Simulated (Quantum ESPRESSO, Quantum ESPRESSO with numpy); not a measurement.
# ZnO (zincite): gap against V/V0, fitted and tested on a withheld row

System: ZnO (zincite), 2 Zn and 2 O in the cell, space group P6_3mc. Cell as run: a = 3.231, b = 3.231, c = 5.216 Å, angles 90.0, 90.0, 120.0°, 4 atoms. From the study “ZnO (zincite): band edges against volume”.

Method: DFT PBEsol, scalar-relativistic, plane waves, GBRV ultrasoft pseudopotentials (Quantum ESPRESSO 7.5). Settings shared by all rows: cutoff 45 Ry, 9×9×4 k-mesh. A parabola through the 5 volumes nearest rest with the conduction minimum at Γ gives dE_g/dlnV = -1.41 eV at V/V0 = 1, and the pressures give a bulk modulus of 148 GPa there, so the gap moves by 10 meV/GPa. Semilocal functionals usually give gaps that are too small, and light masses that are too light along with them.

Results; the value marked ? is withheld:

| V/V0 | gap (eV) |
| --- | --- |
| 0.88 | 0.8950 |
| 0.91 | 0.8514 |
| 0.94 | 0.8075 |
| 0.96 | 0.7786 |
| 0.98 | 0.7504 |
| 1 | 0.7220 |
| 1.02 | 0.6937 |
| 1.04 | ? |
| 1.06 | 0.6380 |

What gap should the row at V/V0 = 1.04 hold? Fit a suitable law to the other rows.

**Law.** While the same band edges bound the gap, it moves smoothly with the deformation; a parabola in u = ln(V/0.98) holds the slope and its change. In symbols, E_g = c0 + c1 u + c2 u², with gap in eV.

**Fit.** Least squares on 8 rows gives c0 = 0.750274, c1 = -1.39482 and c2 = -0.457487.

| V/V0 | u | computed | fit | computed − fit |
| --- | --- | --- | --- | --- |
| 0.88 | -0.10763 | 0.8950 | 0.89510 | -0.00010 |
| 0.91 | -0.074108 | 0.8514 | 0.85113 | 0.00027 |
| 0.94 | -0.041673 | 0.8075 | 0.80761 | -0.00011 |
| 0.96 | -0.020619 | 0.7786 | 0.77884 | -0.00024 |
| 0.98 | 0 | 0.7504 | 0.75027 | 0.00013 |
| 1 | 0.020203 | 0.7220 | 0.72191 | 0.00009 |
| 1.02 | 0.040005 | 0.6937 | 0.69374 | -0.00004 |
| 1.06 | 0.078472 | 0.6380 | 0.63800 | 0.00000 |

The slope at u = 0 is -1.39 eV per unit of ln V, the volume deformation potential of the gap.

**Prediction.** At V/V0 = 1.04, u = 0.059423, so the law predicts 0.66577 eV. The computed value is 0.6660 eV, 0.00023 above the prediction (under 0.1 % of it). The row lies between fitted rows, so this is an interpolation. The miss is 1.5 times the rms residual of the fit, 0.00015.

Wall times in the study that this comes from, which may hold more runs than are used here (Quantum ESPRESSO's pw.x, PBEsol, ZnO, 4 atoms, cutoff 45 Ry), all on 4 MPI ranks of Arm Neoverse V1, shared host:

| run | k-mesh | dense mesh | runs | wall time |
| --- | --- | --- | --- | --- |
| SCF | 6×6×4 | – | 1 | 6.6 s |
| cell relaxation | 9×9×4 | – | 10 | 20 to 88 s each |
| SCF | 9×9×4 | – | 1 | 12 s |
| states at fixed density | 18×18×8 | 18×18×8 | 9 | 15 s to 2.2 min each |
| bands at fixed density | – | – | 18 | 6.9 to 16 s each |

Each time is that of one step. Some steps read the files of earlier runs, which need not all be listed here.

[Hosts, paths, dates, database ids (printed as entryN), source tags and the programs' standing remarks are cut or masked in the printed files.]
